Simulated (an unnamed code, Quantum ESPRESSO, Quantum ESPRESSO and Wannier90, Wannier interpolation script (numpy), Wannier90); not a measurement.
## IrOs: intrinsic spin Hall effect

How well does IrOs turn a charge current into a spin current?

Calculated with Quantum ESPRESSO and Wannier90; PBE, plane waves, spinors with spin–orbit coupling; Wannier interpolation.

**1. The structure**

It takes space group P-6m2 (No. 187, hexagonal). Conventional cell: a = 2.744 Å, b = 2.744 Å, c = 4.361 Å, α = 90.00°, β = 90.00°, γ = 120.00°. Nearest to Os lie 6 Ir at 2.70 Å and 6 Os at 2.74 Å. Nearest to Ir lie 6 Os at 2.70 Å and 6 Ir at 2.74 Å. Farther neighbours are not listed.

The cell is taken from the Materials Project. The cell comes from a database of computed structures and need not be a phase that has been made.

**2. SCF on spinors**

A spin Hall current needs spin–orbit coupling here, so the states are spinors from the start. The run fixes the density and the energy scale for the windows of the Wannier step.

scf.in reads:

```
&control
  calculation = 'scf', prefix = 'w', outdir = './tmp', pseudo_dir = './pseudo'
/
&system
  ibrav = 0, nat = 2, ntyp = 2
  ecutwfc = 63
  occupations = 'smearing', smearing = 'fd', degauss = 0.003675
  nbnd = 55
  noncolin = .true., lspinorb = .true.
/
&electrons
  conv_thr = 1e-09, mixing_beta = 0.4, mixing_mode = 'plain', electron_maxstep = 100
/
CELL_PARAMETERS angstrom
 2.74362148 0.00000000 0.00000000
 -1.37181074 2.37604590 0.00000000
 0.00000000 0.00000000 4.36088301
ATOMIC_SPECIES
 Os 1.0 Os.upf
 Ir 1.0 Ir.upf
ATOMIC_POSITIONS crystal
 Os 0.33333333 0.66666667 0.00000000
 Ir 0.66666667 0.33333333 0.50000000
K_POINTS automatic
 9 9 5 0 0 0
```

Command:

```bash
> OMP_NUM_THREADS=1 mpirun -n 2 pw.x -nk 2 -in scf.in > scf.out
```

The program printed:

```text
[excerpt: banner, timings and solver notes left out]
Program PWSCF v.7.5 starts
     bravais-lattice index     =            0
     lattice parameter (alat)  =       5.1847  a.u.
     unit-cell volume          =     191.8448 (a.u.)^3
     number of atoms/cell      =            2
     number of atomic types    =            2
     number of electrons       =        33.00
     number of Kohn-Sham states=           55
     kinetic-energy cutoff     =      63.0000  Ry
     charge density cutoff     =     252.0000  Ry
     scf convergence threshold =      1.0E-09
     mixing beta               =       0.4000
     number of iterations used =            8  plain     mixing
     Exchange-correlation= PBE
                           (   1   4   3   4   0   0   0)
     Non magnetic calculation with spin-orbit
     celldm(1)=   5.184693  celldm(2)=   0.000000  celldm(3)=   0.000000
     celldm(4)=   0.000000  celldm(5)=   0.000000  celldm(6)=   0.000000
     crystal axes: (cart. coord. in units of alat)
               a(1) = (   1.000000   0.000000   0.000000 )
               a(2) = (  -0.500000   0.866025   0.000000 )
               a(3) = (   0.000000   0.000000   1.589462 )
     reciprocal axes: (cart. coord. in units 2 pi/alat)
               b(1) = (  1.000000  0.577350 -0.000000 )
               b(2) = (  0.000000  1.154701  0.000000 )
               b(3) = (  0.000000 -0.000000  0.629144 )
     PseudoPot. # 1 for Os read from file:
     ./pseudo/Os.upf
     Pseudo is Norm-conserving + core correction, Zval = 16.0
     Generated using ONCVPSP code by D. R. Hamann
     PseudoPot. # 2 for Ir read from file:
     ./pseudo/Ir.upf
     Pseudo is Norm-conserving + core correction, Zval = 17.0
     Generated using ONCVPSP code by D. R. Hamann
     atomic species   valence    mass     pseudopotential
     Os               16.00     1.00000     Os( 1.00)
     Ir               17.00     1.00000     Ir( 1.00)
     12 Sym. Ops. (no inversion) found
   Cartesian axes
     site n.     atom                  positions (alat units)
         1        Os     tau(   1) = (  -0.0000000   0.5773503   0.0000000  )
         2        Ir     tau(   2) = (   0.5000000   0.2886751   0.7947312  )
     number of k points=    36  Fermi-Dirac smearing, width (Ry)=  0.0037
                       cart. coord. in units 2pi/alat
        k(    1) = (   0.0000000   0.0000000   0.0000000), wk =   0.0024691
        k(    2) = (   0.0000000   0.0000000   0.1258287), wk =   0.0049383
[... cut ...]
   -20.3716 -20.3660 -20.2736 -20.2728 -17.0223 -17.0074 -16.8870 -16.8797
    19.1048  19.1697  20.0638  20.1147  20.1298  20.3191  20.8429  20.9753
    21.4631  21.8269  22.0895  22.3631  24.0601  24.1481  26.2257  26.4625
    26.6736  26.9954  27.0989  27.1011  30.4624  30.4819  30.7789  30.8909
    32.1176  32.2934  38.5949  38.7518  39.0286  39.3037  40.0961  40.5338
    40.9874  41.0859  41.2127  41.3029  41.3206  41.4040  49.9613
          k = 0.3333 0.5774 0.1258 (  1599 PWs)   bands (ev):
   -66.8680 -66.8680 -60.5735 -60.5735 -33.7790 -33.7776 -29.0538 -29.0516
   -20.3789 -20.3642 -20.2800 -20.2692 -17.0146 -17.0053 -16.8840 -16.8709
    19.4111  19.4761  19.8536  19.9861  20.0309  20.1652  20.8768  20.9941
    21.6023  21.7037  22.1727  22.3007  23.9097  24.0057  25.9741  26.0343
    26.4662  26.6075  26.8086  27.0559  31.0567  31.0748  31.1845  31.2836
    33.3025  33.4708  37.0934  37.4445  37.5331  37.7849  38.4854  38.6963
    42.3429  42.4012  42.8883  42.9759  43.3536  43.4162  49.6371
          k = 0.3333 0.5774 0.2517 (  1605 PWs)   bands (ev):
   -66.8680 -66.8680 -60.5735 -60.5735 -33.7798 -33.7778 -29.0562 -29.0521
   -20.3867 -20.3654 -20.2904 -20.2637 -17.0137 -16.9913 -16.8800 -16.8573
    19.5891  19.7670  19.8433  19.8715  20.2185  20.2296  20.8042  20.8575
    21.5828  21.8001  22.2642  22.3187  23.6523  23.8113  24.5862  24.6466
    26.4396  26.5409  27.0610  27.1570  32.3271  32.5909  32.7509  32.8681
    34.8761  35.1212  35.1235  35.1798  35.4422  35.5380  37.1238  37.2757
    44.5606  44.5960  44.6024  44.7649  45.0292  45.1119  47.6373
     the Fermi energy is    26.0768 ev
!    total energy              =    -433.45962488 Ry
     estimated scf accuracy    <          2.9E-10 Ry
     smearing contrib. (-TS)   =      -0.00115258 Ry
     internal energy E=F+TS    =    -433.45847229 Ry
     The total energy is F=E-TS. E is the sum of the following terms:
     one-electron contribution =     -56.96563296 Ry
     hartree contribution      =      52.42552973 Ry
     xc contribution           =     -85.28780461 Ry
     ewald contribution        =    -343.63056445 Ry
     convergence has been achieved in   9 iterations
     XML data file, charge density, pseudopotentials, collected wavefunctions
     Called by init_run:
     Called by electrons:
     Called by c_bands:
     Called by *egterg:
     Called by h_psi:
                                        0.00s GPU  (     697 calls)
     General routines
     Parallel routines
=------------------------------------------------------------------------------=
   JOB DONE.
=------------------------------------------------------------------------------=
=------------------------------------------------------------------------------=
   JOB DONE.
=------------------------------------------------------------------------------=
```

Wall time 54 s (2 MPI ranks of Arm Neoverse V2, shared host); 1.8 min of CPU time.

Read from the output:

* Fermi energy: 26.08 eV

The run, held to time reversal, converged; its Fermi energy lies at 26.08 eV on this program's zero.

**3. Reference path**

A path that lies mostly off the mesh serves as the test of the interpolation.

bands.in reads:

```
&control
  calculation = 'bands', prefix = 'w', outdir = './tmp', pseudo_dir = './pseudo', verbosity = 'low'
/
&system
  ibrav = 0, nat = 2, ntyp = 2
  ecutwfc = 63
  occupations = 'smearing', smearing = 'fd', degauss = 0.003675
  nbnd = 55
  noncolin = .true., lspinorb = .true.
/
&electrons
  conv_thr = 1e-09, mixing_beta = 0.4, mixing_mode = 'plain', electron_maxstep = 100, diago_full_acc = .true.
/
CELL_PARAMETERS angstrom
 2.74362148 0.00000000 0.00000000
 -1.37181074 2.37604590 0.00000000
 0.00000000 0.00000000 4.36088301
ATOMIC_SPECIES
 Os 1.0 Os.upf
 Ir 1.0 Ir.upf
ATOMIC_POSITIONS crystal
 Os 0.33333333 0.66666667 0.00000000
 Ir 0.66666667 0.33333333 0.50000000
K_POINTS crystal_b
6
 0.00000000 0.00000000 0.00000000 10
 0.50000000 0.00000000 0.00000000 10
 0.33333333 0.33333333 0.00000000 10
 0.00000000 0.00000000 0.00000000 10
 0.00000000 0.00000000 0.50000000 10
 0.50000000 0.00000000 0.50000000 10
```

Command:

```bash
> OMP_NUM_THREADS=1 mpirun -n 2 pw.x -nk 2 -in bands.in > bands.out
```

The program printed:

```text
[excerpt: banner, timings and solver notes left out]
[banner, memory and clock lines left out]
     bravais-lattice index     =            0
     lattice parameter (alat)  =       5.1847  a.u.
     unit-cell volume          =     191.8448 (a.u.)^3
     number of atoms/cell      =            2
     number of atomic types    =            2
     number of electrons       =        33.00
     number of Kohn-Sham states=           55
     kinetic-energy cutoff     =      63.0000  Ry
     charge density cutoff     =     252.0000  Ry
     Exchange-correlation= PBE
[...]
-66.8727 -66.8727 -60.5803 -60.5803 -33.7658 -33.7658 -29.0367 -29.0367
   -20.4415 -20.4415 -20.1429 -20.1429 -17.0872 -17.0872 -16.6936 -16.6936
    18.1877  18.1877  18.2796  18.2796  20.0430  20.0430  20.3676  20.3676
    23.6200  23.6200  24.4870  24.4870  24.9949  24.9949  25.4654  25.4654
    26.7949  26.7949  28.0068  28.0068  28.3170  28.3170  28.7486  28.7486
    33.8113  33.8113  34.4928  34.4928  41.0924  41.0924  41.1868  41.1868
    42.1917  42.1917  42.2878  42.2878  46.0321  46.0321  46.0544
     XML data file, pseudopotentials, collected wavefunctions
                                        0.00s GPU  (    1543 calls)
                                        0.00s GPU  (    1543 calls)
```

It took 80 s on 2 MPI ranks; 2.7 min of CPU time.

**4. Non-self-consistent run**

This interface needs every point of a uniform mesh, without symmetry, and many empty states for the outer window.

nscf.in reads:

```
&control
  calculation = 'nscf', prefix = 'w', outdir = './tmp', pseudo_dir = './pseudo', verbosity = 'low'
/
&system
  ibrav = 0, nat = 2, ntyp = 2
  ecutwfc = 63
  occupations = 'smearing', smearing = 'fd', degauss = 0.003675
  nbnd = 90
  noncolin = .true., lspinorb = .true.
  nosym = .true., noinv = .true.
/
&electrons
  conv_thr = 1e-09, mixing_beta = 0.4, mixing_mode = 'plain', electron_maxstep = 100, diago_full_acc = .true.
/
CELL_PARAMETERS angstrom
 2.74362148 0.00000000 0.00000000
 -1.37181074 2.37604590 0.00000000
 0.00000000 0.00000000 4.36088301
ATOMIC_SPECIES
 Os 1.0 Os.upf
 Ir 1.0 Ir.upf
ATOMIC_POSITIONS crystal
 Os 0.33333333 0.66666667 0.00000000
 Ir 0.66666667 0.33333333 0.50000000
K_POINTS crystal
108
 0.0000000000 0.0000000000 0.0000000000 0.00925926
 0.0000000000 0.0000000000 0.3333333333 0.00925926
 0.0000000000 0.0000000000 0.6666666667 0.00925926
 ... (the rest of the uniform mesh)
```

Command:

```bash
> OMP_NUM_THREADS=1 mpirun -n 2 pw.x -nk 2 -in nscf.in > nscf.out
```

The program printed:

```text
[excerpt: banner, timings and solver notes left out]
[banner, memory and clock lines left out]
     bravais-lattice index     =            0
     lattice parameter (alat)  =       5.1847  a.u.
     unit-cell volume          =     191.8448 (a.u.)^3
     number of atoms/cell      =            2
     number of atomic types    =            2
     number of electrons       =        33.00
     number of Kohn-Sham states=           90
     kinetic-energy cutoff     =      63.0000  Ry
     charge density cutoff     =     252.0000  Ry
[...]
The potential is recalculated from file :
     ./tmp/w.save/charge-density
     Starting wfcs are   40 randomized atomic wfcs +   50 random wfcs
     Band Structure Calculation
     c_bands:  2 eigenvalues not converged
     End of band structure calculation
     Number of k-points >= 100: set verbosity='high' to print the bands.
     the Fermi energy is    26.0325 ev
     (compare with:    26.0768 eV, computed in scf)
     XML data file, pseudopotentials, collected wavefunctions
                                        0.00s GPU  (    2857 calls)
                                        0.00s GPU  (    2857 calls)
```

It took 5.8 min on 2 MPI ranks; 12 min of CPU time.

**5. The interface to Wannier90**

Overlaps between neighbouring points give spreads and the position operator; the spin matrices serve the spin current.

pw2wan.in reads:

```
&inputpp
  outdir = './tmp', prefix = 'w', seedname = 'w'
  write_mmn = .true., write_amn = .true., write_spn = .true., spn_formatted = .true.
/
```

Command:

```bash
> OMP_NUM_THREADS=1 mpirun -n 2 pw2wannier90.x -in pw2wan.in > pw2wannier90.out
```

The program printed:

```text
[excerpt: banner, timings and solver notes left out]
[banner, memory and clock lines left out]
     Reading nscf_save data
     ./tmp/w.save/
     IMPORTANT: XC functional enforced from input :
     Exchange-correlation= PBE
                           (   1   4   3   4   0   0   0)
     Any further DFT definition will be discarded
     Please, verify this is what you really want
     Reading collected, re-writing distributed wavefunctions
      Spin CASE ( non-collinear )
  Wannier mode is: standalone
  -----------------
  *** Reading nnkp
  -----------------
[...]
-0.000005    0.577353    0.000000  1  1  1    1.000000
[... cut ...]
  *** Compute  A projections
  Number of local k points =      108
  AMN calculated
  ---------------
  *** Compute  M
  ---------------
  Number of local k points =      108
  MMN calculated
  ------------------
  *** Compute  Spin
  ------------------
  Number of local k points =      108
  SPIN calculated
  *** Orbital terms are not computed
  *** SHC terms are not computed
  ----------------
  *** Write bands
  ----------------
  *** Plot info is not printed
  *** Parity info is not printed
  ------------
  *** Stop pp
  ------------
     Internal routines:
     Internal routines:
```

Wall time 47 s (2 MPI ranks).

**6. Wannier90**

The subspace is chosen for smoothness across the zone with the frozen states kept; with no localisation steps the functions are the projections of the trial orbitals on that subspace.

w.win reads:

```
num_wann = 36
num_bands = 74
exclude_bands = 1-16
dis_win_max = 69.58
dis_froz_max = 29.08
dis_num_iter = 100
dis_conv_tol = 1e-7
dis_mix_ratio = 0.8
num_iter = 0
conv_tol = 1e-6
conv_window = 4
num_print_cycles = 50
guiding_centres = true
spinors = true
spn_formatted = true
write_u_matrices = true
begin projections
f=0.333333,0.666667,0.000000:s;p;d
f=0.666667,0.333333,0.500000:s;p;d
end projections
begin unit_cell_cart
ang
 2.74362148 0.00000000 0.00000000
 -1.37181074 2.37604590 0.00000000
 0.00000000 0.00000000 4.36088301
end unit_cell_cart
begin atoms_frac
Os 0.33333333 0.66666667 0.00000000
Ir 0.66666667 0.33333333 0.50000000
end atoms_frac
mp_grid = 6 6 3
begin kpoints
 0.0000000000 0.0000000000 0.0000000000
 0.0000000000 0.0000000000 0.3333333333
 0.0000000000 0.0000000000 0.6666666667
 ... (the rest of the uniform mesh)
end kpoints
```

Command:

```bash
> OMP_NUM_THREADS=1 mpirun -n 2 wannier90.x w > wannier90.out
```

The program printed:

```text
[excerpt: banners, tables of k-points and intermediate centres left out]
                                    SYSTEM
                                    ------
                              Lattice Vectors (Ang)
                    a_1     2.743621   0.000000   0.000000
                    a_2    -1.371811   2.376046   0.000000
                    a_3     0.000000   0.000000   4.360883
                   Unit Cell Volume:      28.42847  (Ang^3)
                        Reciprocal-Space Vectors (Ang^-1)
                    b_1     2.290106   1.322194  -0.000000
                    b_2     0.000000   2.644387   0.000000
                    b_3     0.000000  -0.000000   1.440806
 *----------------------------------------------------------------------------*
 |   Site       Fractional Coordinate          Cartesian Coordinate (Ang)     |
 +----------------------------------------------------------------------------+
 | os   1   0.33333   0.66667   0.00000   |   -0.00000   1.58403   0.00000    |
 | ir   1   0.66667   0.33333   0.50000   |    1.37181   0.79202   2.18044    |
 *----------------------------------------------------------------------------*
                                ------------
                                K-POINT GRID
[... cut ...]
  WF centre and spread   18  (  0.000006,  1.581772, -0.000000 )     0.91588761
  WF centre and spread   19  (  1.371805,  0.792018,  2.180442 )     1.88739915
  WF centre and spread   20  (  1.371805,  0.792018,  2.180442 )     1.88739915
  WF centre and spread   21  (  1.371817,  0.792012,  2.180442 )     2.07817517
  WF centre and spread   22  (  1.371817,  0.792012,  2.180442 )     2.07817517
  WF centre and spread   23  (  1.371823,  0.762994,  2.180442 )     2.05782297
  WF centre and spread   24  (  1.371823,  0.762994,  2.180442 )     2.05782297
  WF centre and spread   25  (  1.371817,  0.822892,  2.180442 )     2.05796130
  WF centre and spread   26  (  1.371817,  0.822892,  2.180442 )     2.05796130
  WF centre and spread   27  (  1.371811,  0.792015,  2.180442 )     0.84533886
  WF centre and spread   28  (  1.371811,  0.792015,  2.180442 )     0.84533886
  WF centre and spread   29  (  1.371805,  0.773814,  2.180442 )     0.86300685
  WF centre and spread   30  (  1.371805,  0.773814,  2.180442 )     0.86300685
  WF centre and spread   31  (  1.371811,  0.810457,  2.180442 )     0.86300885
  WF centre and spread   32  (  1.371811,  0.810457,  2.180442 )     0.86300885
  WF centre and spread   33  (  1.371807,  0.790406,  2.180442 )     0.86406837
  WF centre and spread   34  (  1.371807,  0.790406,  2.180442 )     0.86406837
  WF centre and spread   35  (  1.371805,  0.793628,  2.180442 )     0.86406798
  WF centre and spread   36  (  1.371805,  0.793628,  2.180442 )     0.86406798
  Sum of centres and spreads ( 24.692593, 42.768632, 39.247947 )    50.89800945
         Spreads (Ang^2)       Omega I      =    29.711601200
        ================       Omega D      =     0.028172062
                               Omega OD     =    21.158236168
    Final Spread (Ang^2)       Omega Total  =    50.898009430
 Writing checkpoint file w.chk... done
 *---------------------------------------------------------------------------*
 |                               PLOTTING                                    |
 *---------------------------------------------------------------------------*
 *===========================================================================*
 *===========================================================================*
 All done: wannier90 exiting
```

Wannier90's subspace iteration was stopped at its cap, which is common practice; the check of the interpolation is the first test of the model.

Read from the output:

```
gauge-invariant spread : 29.71 Å²
diagonal spread        : 0.02817 Å²
off-diagonal spread    : 21.16 Å²
total spread           : 50.90 Å²
```

(Continued in part 2 of 3.)

[Logs and program files are shortened in this print: banners, set-up blocks, solver, clock and traceback lines can be left out without a mark of their own.]

[Logs are printed without paths, hosts, clocks, repeated set-up lines and the standing remarks that a program may print on its own settings, such as how far it seeks lower states.]

[Hosts, paths, dates, database ids (printed as entryN), source tags and the programs' standing remarks are cut or masked in the printed files.]

[Where a cell is said to come from a database of computed structures, the database is the Materials Project.]

[Lattice constants of own cells that a recipe calls measured were typed without a cited source.]
